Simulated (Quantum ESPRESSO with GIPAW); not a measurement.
# NaBF4 (Ferruccite): reducing one 19F shielding tensor by hand

A GIPAW calculation (PBEsol, plane-wave PAW, Quantum ESPRESSO with GIPAW in a patched development version; no macroscopic shape term) gives this shielding tensor, in ppm and Cartesian axes, for one F site of NaBF4 (Ferruccite) (atom 3; bound to BNa2; site symmetry m):

```
    340.04       32.08        0.00
     31.16      312.32        0.00
      0.00        0.00      287.91
```

The cell is the Cmcm form of a database entry, atoms relaxed, static and at 0 K.

**Task.** Find the isotropic shielding, the principal values, span and skew, and the reduced anisotropy and asymmetry.

1. The isotropic value is a third of the trace: (340.04 + 312.32 + 287.91) / 3 = 313.4 ppm.

2. Line positions depend to first order on the symmetric part alone, (σ + σᵀ)/2. The antisymmetric part, at most 0.5 ppm here, drops out. Less the isotropic value, the symmetric part is

```
     26.62       31.62        0.00
     31.62       -1.10        0.00
      0.00        0.00      -25.51
```

3. For this traceless matrix D, let p = tr(D²)/6 = 560.0 and q = det(D)/2 = 13129. With φ = arccos(q / p^(3/2)) / 3 = 2.62°, the eigenvalues are 2√p cos(φ + 120°·m): 47.3, -21.8 and -25.5. So σ11 = 287.9, σ22 = 291.7 and σ33 = 360.7 ppm.

4. Span Ω = σ33 − σ11 = 72.8 ppm. Skew κ = 3(σ_iso − σ22)/Ω = 0.90.

5. In the Haeberlen order, zz is the value farthest from σ_iso (360.7), yy the nearest (291.7). The reduced anisotropy is σ_zz − σ_iso = 47.3 ppm and η = (σ_yy − σ_xx)/(σ_zz − σ_iso) = 0.08.

6. From the shielding alone, a static powder pattern of a rigid site is 72.8 ppm wide, with its peak 69.0 ppm from the most shielded edge; dipolar couplings among these abundant spins would blur it.

Wall times in the study that this comes from, which may hold more runs than are used here (PBEsol, NaBF4, 12 atoms, k-mesh 3×3×2, cutoff 75 Ry), all on 4 MPI ranks of Arm Neoverse V1, shared host:

| program | run | wall time |
| --- | --- | --- |
| Quantum ESPRESSO | SCF | 34 s |
| Quantum ESPRESSO's gipaw.x | NMR shieldings | 8.5 min |

Each time is that of one step. Some steps read the files of earlier runs, which need not all be listed here.

[Banner, clock, file and message-heading lines were taken out of the pw.x and gipaw.x logs.]

[Logs are printed without paths, hosts, clocks, repeated set-up lines and the standing remarks that a program may print on its own settings, such as how far it seeks lower states.]

[Hosts, paths, dates, database ids (printed as entryN), source tags and the programs' standing remarks are cut or masked in the printed files.]

[This study's Quantum ESPRESSO runs used a patched development version (8.0dev).]
